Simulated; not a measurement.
**Charge state +1 of H_i (4-fold void) in MgH2 (P4_2/mnm)**

One charge state (+1) of a self-interstitial in MgH2 (P4_2/mnm), run in a cell of 144 host atoms with 1 H put in.

Calculated with an electronic-structure code; plane-wave PAW DFT, PBEsol; relaxation and single points of a defect supercell at fixed charge in a uniform background.

### 1. The structure

The cell holds 145 atoms: 48 Mg and 97 H. Cell: a = 10.787 Å, b = 16.181 Å, c = 12.663 Å, α = 54.1°, β = 54.1°, γ = 71.9°. It derives from MgH2 (space group P4_2/mnm). Nearest the centre at fractional (0.688, 0.625, 0.312): H145 at 0.00 Å, H127 at 1.79 Å, H125 at 1.79 Å, H106 at 1.79 Å, H108 at 1.79 Å, Mg100 at 2.36 Å, Mg135 at 2.36 Å, Mg121 at 2.36 Å. The cell carries charge +1.

The host's dielectric constants go in as inputs: (4.16, 4.16, 4.21) for the electrons alone, (11.89, 11.89, 8.50) with the ions, from a response run on this crystal (DFPT, PBEsol) at that run's own cell.

The cell's shortest repeat is 10.8 Å.

### 2. Relaxation, PBEsol

Each atom starts 0.05 Å or so off its site in a random direction. Forces are taken at the zone centre alone. The cell holds 1 electron fewer than the neutral one, with a uniform background that keeps it neutral on the whole.

Contents of qp1.relax_smeared/input.yaml:

```yaml
crystal:
  lattice:
    - [0.0, 4.47718515, 3.0077407]
    - [4.47718515, 0.0, 3.0077407]
    - [4.47718515, 4.47718515, 0.0]
  atoms:
    - { symbol: Mg, position: [0.25, 0.25, 0.25] }
    - { symbol: Mg, position: [0.75, 0.75, 0.75] }
    - { symbol: Mg, position: [0.0, 0.0, 0.0] }
    - { symbol: Mg, position: [0.5, 0.5, 0.5] }
    - { symbol: H, position: [0.0, 0.0, 0.69554375] }
    - { symbol: H, position: [0.5, 0.5, 0.19554375] }
    - { symbol: H, position: [0.44554375, 0.05445625, 0.75] }
    - { symbol: H, position: [0.94554375, 0.55445625, 0.25] }
    - { symbol: H, position: [0.0, 0.0, 0.30445625] }
    - { symbol: H, position: [0.5, 0.5, 0.80445625] }
    - { symbol: H, position: [0.05445625, 0.44554375, 0.75] }
    - { symbol: H, position: [0.55445625, 0.94554375, 0.25] }
  supercell: [2, 3, 2]
  defects: [{ interstitial: { symbol: H, position: [0.6875, 0.625, 0.3125] } }]
total_charge: 1
basis:
  ecutwfc: 420
  xc_grid: 2
hamiltonian:
  xc: pbesol
kpoints:
  mp_grid: { grid: [1, 1, 1] }
scf:
  occupations: { method: fermi_dirac, width: 0.01 }
  max_iter: 80
output:
  forces: true
  charged_corrections: { epsilon: [4.16, 4.16, 4.21], static_epsilon: [11.89, 11.89, 8.5] }
relax:
  f_tol: 0.01
  max_steps: 80
  random_displacement: { amplitude: 0.05, seed: 7 }
checkpoint:
  write: "../qp1.relax_smeared.run"
  compress: false
  write_wavefunctions: true
  write_every: 100000
```

Launch:

```console
$ dft run input.yaml --threads 4 --pin off --max-ram 7536MiB --backend cpu --events-out ev --progress --plain --runs-dir out
```

Numbers of over 12 decimals in the logs are rounded to 6 here.

What it wrote:

```text
[... repeated set-up lines and file paths are left out, and long positions are rounded to six places ...]
Engine: dft, x86_64-unknown-linux-gnu
Pseudopotentials: kind: paw
Pseudopotential: Mg, paw, valence charge 10, recommended cutoff 420 eV (normal), Mg.paw
Pseudopotential: H, paw, valence charge 1, recommended cutoff 420 eV (normal), H.paw
Functional definition: PBEsol
  exchange = pbesol_x
  correlation = pbesol_c
Crystal: 145 atoms, lattice volume = 1446.977 Å³
Basis set: ecut = 420 eV, 28237 PW (Γ), exchange–correlation on 150×240×180 points (8 copies of the dense FFT grid, shifted against one another)
Bands: 433, of which v1, the nominal top of the filled ones, is band 288 counted from 1 (287 counted from 0)
Symmetry: 1 space group operations
k-points: 1
Non-local potential: Mg, projectors of the file, l = 0: 3, l = 1: 2, l = 2: 1
Non-local potential: H, projectors of the file, l = 0: 2, l = 1: 1
PAW form: soft (Blöchl's): semilocal exchange-correlation on the pseudo side does not see the compensation charge
PAW frozen core: Mg, regenerated for the run's functional, and the local potential with it (the file was generated under x = pbe(κ = 0.804, μ = 0.219515), c = pbe(β = 0.066725))
PAW one-centre angular grid: Mg, 110 points (default); XC on 64 Gauss nodes
PAW one-centre angular grid: H, 110 points (default); XC on 64 Gauss nodes
Initial density: superposition of atomic densities (neutral atoms scaled as one to the charged cell's electrons: chi_scale 0, normalization atom), corrected by the library's trained network
Initial wavefunctions: pseudopotential atomic-orbital guess
Functional: x = pbesol(κ = 0.804, μ = 0.123457), c = pbesol(β = 0.046)
SCF iter   1: F=—  HF=-93323.595346 eV  |F-HF|=—  |Δ(HF+E_count)|=         —  Δρ=9.92e-3  dr2=2.26e0  ethr=1.77e-3  ⟨swp⟩=6.0  Hψ=1770  notcnv=0  defer=84
preconditioner: auto → Resta (q_TF=auto, 2.340 Å⁻¹)  ε∞=2.9  [insulator: Δε(μ)=2.128 eV  Ē_g=9.908 eV  σ=0.010 eV  W_gap=1.00  n_scr=296 (ndim 8)  ℏωp=13.5 eV  f_vac=0.000  D(μ)=0.00/eV (n_scr^D=0)  ε∞_Penn≈2.9]
SCF iter   2: F=—  HF=-93322.965083 eV  |F-HF|=—  |Δ(HF+E_count)|=   6.30e-1  Δρ=4.57e-3  dr2=3.94e-1  ethr=3.93e-4  ⟨swp⟩=2.0  Hψ=503  notcnv=0  defer=140
SCF iter   3: F=—  HF=-93322.823723 eV  |F-HF|=—  |Δ(HF+E_count)|=   1.41e-1  Δρ=8.24e-4  dr2=1.15e-2  ethr=6.83e-5  ⟨swp⟩=3.0  Hψ=399  notcnv=0  defer=140
SCF iter   4: F=—  HF=-93322.822350 eV  |F-HF|=—  |Δ(HF+E_count)|=   1.37e-3  Δρ=1.88e-4  dr2=4.34e-4  ethr=1.99e-6  ⟨swp⟩=2.0  Hψ=599  notcnv=0  defer=140
SCF iter   5: F=—  HF=-93322.822427 eV  |F-HF|=—  |Δ(HF+E_count)|=   7.64e-5  Δρ=3.23e-5  dr2=2.16e-5  ethr=7.54e-8  ⟨swp⟩=2.0  Hψ=523  notcnv=0  defer=140
SCF iter   6: F=-93322.822428 eV  HF=-93322.822428 eV  |F-HF|=2.47e-9  |Δ(HF+E_count)|=   1.49e-6  Δρ=8.30e-6  dr2=1.30e-6  ethr=4.34e-10  ⟨swp⟩=4.0  Hψ=1109  notcnv=0
SCF 1 converged in 6 iterations: F = -93322.822428 eV  dr2 = 1.30e-6
  greatest PAW one-centre occupation: 1.000 electrons in one spin orbital (limit 2), on the Mg atom at site 3 (counted from 0), in its partial waves of l = 0
relax step   1: F+E_penalty+E_count = -93322.82242820 eV  Δ(F+E_penalty+E_count) = +0.000e0 eV  max|allowed force component| = 9.047e-1 eV/Å  Δτ_max = 0.0000 Å  (6 SCF iters, dr2 threshold 2.50e-6 eV, accepted)
[... the SCF cycles and remarks between the steps are left out from here to the last step ...]
relax step   2: F+E_penalty+E_count = -93324.31482389 eV  Δ(F+E_penalty+E_count) = -1.492e0 eV  max|allowed force component| = 5.356e-1 eV/Å  Δτ_max = 0.1949 Å  (5 SCF iters, dr2 threshold 5.12e-5 eV, accepted)
relax step   3: F+E_penalty+E_count = -93324.67175511 eV  Δ(F+E_penalty+E_count) = -3.569e-1 eV  max|allowed force component| = 6.332e-1 eV/Å  Δτ_max = 0.1940 Å  (5 SCF iters, dr2 threshold 1.79e-5 eV, accepted)
relax step   4: F+E_penalty+E_count = -93325.04035571 eV  Δ(F+E_penalty+E_count) = -3.686e-1 eV  max|allowed force component| = 5.457e-1 eV/Å  Δτ_max = 0.1953 Å  (5 SCF iters, dr2 threshold 1.00e-4 eV, accepted)
relax step   5: F+E_penalty+E_count = -93324.92172533 eV  Δ(F+E_penalty+E_count) = +1.186e-1 eV  max|allowed force component| = 4.226e0 eV/Å  Δτ_max = 0.1955 Å  (4 SCF iters, dr2 threshold 1.00e-4 eV, rejected (line search))
relax step   6: F+E_penalty+E_count = -93325.29902369 eV  Δ(F+E_penalty+E_count) = -2.587e-1 eV  max|allowed force component| = 3.589e-1 eV/Å  Δτ_max = 0.0953 Å  (6 SCF iters, accepted)
relax step   7: F+E_penalty+E_count = -93325.47078494 eV  Δ(F+E_penalty+E_count) = -1.718e-1 eV  max|allowed force component| = 4.608e-1 eV/Å  Δτ_max = 0.0974 Å  (4 SCF iters, dr2 threshold 5.57e-5 eV, accepted)
relax step   8: F+E_penalty+E_count = -93325.61370270 eV  Δ(F+E_penalty+E_count) = -1.429e-1 eV  max|allowed force component| = 3.224e-1 eV/Å  Δτ_max = 0.1463 Å  (4 SCF iters, dr2 threshold 9.18e-5 eV, accepted)
relax step   9: F+E_penalty+E_count = -93325.70195837 eV  Δ(F+E_penalty+E_count) = -8.826e-2 eV  max|allowed force component| = 1.836e-1 eV/Å  Δτ_max = 0.2000 Å  (4 SCF iters, dr2 threshold 5.09e-5 eV, accepted)
relax step  10: F+E_penalty+E_count = -93325.74451296 eV  Δ(F+E_penalty+E_count) = -4.255e-2 eV  max|allowed force component| = 5.333e-1 eV/Å  Δτ_max = 0.1950 Å  (5 SCF iters, dr2 threshold 1.09e-5 eV, accepted)
relax step  11: F+E_penalty+E_count = -93325.78140348 eV  Δ(F+E_penalty+E_count) = -3.689e-2 eV  max|allowed force component| = 1.243e-1 eV/Å  Δτ_max = 0.2000 Å  (4 SCF iters, dr2 threshold 9.22e-5 eV, accepted)
relax step  12: F+E_penalty+E_count = -93325.79295398 eV  Δ(F+E_penalty+E_count) = -1.155e-2 eV  max|allowed force component| = 4.767e-2 eV/Å  Δτ_max = 0.1498 Å  (5 SCF iters, dr2 threshold 9.66e-7 eV, accepted)
relax step  13: F+E_penalty+E_count = -93325.79636680 eV  Δ(F+E_penalty+E_count) = -3.413e-3 eV  max|allowed force component| = 2.229e-2 eV/Å  Δτ_max = 0.0512 Å  (5 SCF iters, dr2 threshold 1.42e-7 eV, accepted)
SCF iter   1: F=—  HF=-93325.796938 eV  |F-HF|=—  |Δ(HF+E_count)|=         —  Δρ=3.04e-4  dr2=9.62e-4  ethr=1.48e-6  ⟨swp⟩=5.0  Hψ=1011  notcnv=0  defer=137
SCF iter   2: F=—  HF=-93325.796749 eV  |F-HF|=—  |Δ(HF+E_count)|=   1.89e-4  Δρ=1.52e-4  dr2=2.35e-4  ethr=1.67e-7  ⟨swp⟩=2.0  Hψ=499  notcnv=0  defer=138
SCF iter   3: F=—  HF=-93325.796692 eV  |F-HF|=—  |Δ(HF+E_count)|=   5.73e-5  Δρ=1.21e-5  dr2=2.60e-6  ethr=4.08e-8  ⟨swp⟩=2.0  Hψ=388  notcnv=0  defer=138
SCF iter   4: F=—  HF=-93325.796605 eV  |F-HF|=—  |Δ(HF+E_count)|=   8.67e-5  Δρ=2.49e-6  dr2=9.26e-8  ethr=1.74e-11  ⟨swp⟩=3.0  Hψ=1470  notcnv=0
SCF iter   5: F=-93325.796605 eV  HF=-93325.796605 eV  |F-HF|=8.44e-10  |Δ(HF+E_count)|=   4.86e-8  Δρ=4.63e-7  dr2=3.29e-9  ethr=1.61e-11  ⟨swp⟩=2.0  Hψ=1047  notcnv=0
SCF 14 converged in 5 iterations: F = -93325.796605 eV  dr2 = 3.29e-9
relax step  14: F+E_penalty+E_count = -93325.79660524 eV  Δ(F+E_penalty+E_count) = -2.384e-4 eV  max|allowed force component| = 3.814e-3 eV/Å  Δτ_max = 0.0105 Å  (5 SCF iters, accepted)
NSCF: frozen V_eff on 1 k-points
the band table was solved once a step of the walk had ended and its energy, with any forces and stress, was formed, with the checks that follow a solve (1591 applications of the Hamiltonian). They found nothing against the state; [...]
SCF converged after 5 iterations
Free energy (F): -93325.796605 eV
Harris-Foulkes:  -93325.796605 eV  (|F-HF|=8.44e-10)
Internal energy: -93325.796605 eV  (E = F + TS)
E sigma→0 (E₀):  -93325.796605 eV
Fermi energy:    3.828569 eV
--- Per-component energies (eV) ---
  E_band       = -17894.863056
  E_kinetic    = 4971.719365
  E_local      = -82463.176990  (includes V_loc(G=0)·N_el)
  E_nonlocal   = 4732.935387
  E_hartree    = 29551.775372
  E_xc         = -2244.021260
  E_vxc        = -2916.530514  (∫ρ·V_xc dr)
  E_paw        = -13534.110698  (= ΣΔE_a)
  E_vpaw       = -1323.237234  (= ΣTr[D̂ρ^β])
  E_aug_tail   = -0.123130  (compensation charges beyond the density's cutoff)
  E_ewald      = -34343.620040
  E_core_change = 2.825389  (= ΣΔE_core)
  E_smearing   = -0.000000  (= −TS)
  E_closure    = 0.000000  (closes the sum)
  E_deformation_potential = 10.162301  (in the stress; not in F)
  Σ components = -93325.796605   (vs F -93325.796605, Δ=0.00e0)
--- Forces (eV/Å), atoms counted from 1 ---
  atom   1  Mg    -0.00028909    -0.00066969     0.00085075
  atom   2  Mg     0.00198689    -0.00139422     0.00206515
  [... 95 atoms left out ...]
  atom  98  Mg    -0.00127772     0.00040905    -0.00013716
  [... 1 atom left out ...]
  atom 100  Mg     0.00087621    -0.00011786     0.00126346
  [... 5 atoms left out ...]
  atom 106  H     -0.00002558    -0.00031229    -0.00122605
  atom 107  H     -0.00069435     0.00060526    -0.00113962
  atom 108  H     -0.00016097    -0.00072493     0.00037677
  [... 12 atoms left out ...]
  atom 121  Mg     0.00003987     0.00280573    -0.00232977
  [... 3 atoms left out ...]
  atom 125  H     -0.00067673    -0.00008122     0.00037240
  [... 1 atom left out ...]
  atom 127  H     -0.00038015    -0.00175758     0.00032316
  [... 7 atoms left out ...]
  atom 135  Mg    -0.00263188     0.00257854    -0.00108644
  [... 9 atoms left out ...]
  atom 145  H      0.00342701     0.00225673     0.00055555
  max |Σ_I F_I| component: 5.72e-6 eV/Å
--- Charged-cell corrections in eV (Makov–Payne, q = +1.000 e, ε = [11.890, 11.890, 8.500]) ---
  F (periodic)     = -93325.796605  (uncorrected; the corrections below are reported, never added to it)
  E_corr1          = +0.167204  (monopole, q²α_M/2ε̄L, of the cell on which ε is isotropic)
  F Makov-Payne    = -93325.629402  (F + E_corr1; no measured alignment; for a localised charge, not one spread in a band: unchecked)
  no potential alignment in this run, which stands beside a crystal: run the host's input off dft write-host-input, and read the two finished runs by dft place-levels (neither reads a slab, a wire or a sheet, whose cell leaves a vacuum)
--- Band table (eV) ---
  k-point 0: bands = ["-71.6298", "-71.6255", "-71.5393", "-71.3437", [... 425 left out ...] "13.0127", "13.0344", "13.0521", "13.0627"]
--- Relaxed structure (14 steps of the walk, 13 accepted, 0 SCFs on fresh bases) ---
  F+E_penalty+E_count = -93325.79660524 eV   max|allowed force component| = 3.814e-3 eV/Å
  atoms:
    - { symbol: Mg, position: [0.125992, 0.083089, 0.124266] }
    - { symbol: Mg, position: [0.379342, 0.247033, 0.374200] }
    [... 95 atoms left out ...]
    - { symbol: Mg, position: [0.903950, 0.563796, 0.374227] }
    [... 1 atom left out ...]
    - { symbol: Mg, position: [0.749928, 0.500360, 0.248919] }
    [... 5 atoms left out ...]
    - { symbol: H, position: [0.751333, 0.506495, 0.397630] }
    - { symbol: H, position: [0.528096, 0.482723, 0.375144] }
    - { symbol: H, position: [0.775577, 0.648890, 0.125860] }
    [... 12 atoms left out ...]
    - { symbol: Mg, position: [0.623591, 0.750347, 0.122812] }
    [... 3 atoms left out ...]
    - { symbol: H, position: [0.503646, 0.666576, 0.349431] }
    [... 1 atom left out ...]
    - { symbol: H, position: [0.728327, 0.680005, 0.406791] }
    [... 7 atoms left out ...]
    - { symbol: Mg, position: [0.461809, 0.673525, 0.513259] }
    [... 9 atoms left out ...]
    - { symbol: H, position: [0.728163, 0.679801, 0.344724] }
```

The job ended after 65 s (4 threads of Intel Xeon 6975P-C (Granite Rapids), shared host; peak memory 2.2 GiB; 4 min of CPU time).

The steps of the relaxation:

```
step  energy less that of the first step (eV)  largest force component (eV/Å)
   1                                   0.0000                          0.9047
   2                                  -1.4924                          0.5356
   3                                  -1.8493                          0.6332
   4                                  -2.2179                          0.5457
   5                                  -2.0993                          4.2261
   6                                  -2.4766                          0.3589
   7                                  -2.6484                          0.4608
   8                                  -2.7913                          0.3224
   9                                  -2.8795                          0.1836
  10                                  -2.9221                          0.5333
  11                                  -2.9590                          0.1243
  12                                  -2.9705                          0.0477
  13                                  -2.9739                          0.0223
  14                                  -2.9742                          0.0038
```

Relaxation step 5 was tried and not accepted.

The atoms that moved most (Å, from the sites as typed, ahead of the random displacement, the mean shift of all atoms taken out):

```
 atom      dx      dy      dz  length
 H145   1.023   0.652   0.738   1.420
 H127   0.219   0.334  -0.011   0.399
 Mg98  -0.271   0.252  -0.004   0.370
Mg135   0.209  -0.224  -0.169   0.350
Mg124   0.210  -0.224   0.156   0.344
  H35  -0.178   0.140  -0.001   0.227
  H48   0.057  -0.088  -0.178   0.207
 H132   0.053  -0.086   0.167   0.195
```

The largest force component ends at 0.0038 eV/Å, within the tolerance of 0.01 eV/Å. The energy fell by 2.97 eV, counted from the randomly displaced start.

Neighbours of H145 at the end:

```
 atom  distance (Å)
 H127         0.789
 Mg98         2.248
Mg135         2.356
Mg124         2.367
 H106         2.435
  H57         2.458
 H125         2.460
 H126         2.462
```

Among the atoms that came to bonding distance: H127–H145 0.79 Å (from 1.79).

(Continued in part 2 of 2.)

[Logs are printed without paths, hosts, clocks, repeated set-up lines and the standing remarks that a program may print on its own settings, such as how far it seeks lower states.]

[Hosts, paths, dates, database ids (printed as entryN), source tags and the programs' standing remarks are cut or masked in the printed files.]

[A defect's name tells the site on which it was built; relaxed atoms can leave that site.]

[For some hosts the program warned that the k-mesh of the response run may be too coarse for force constants and the static dielectric constant; such warnings are not shown here.]
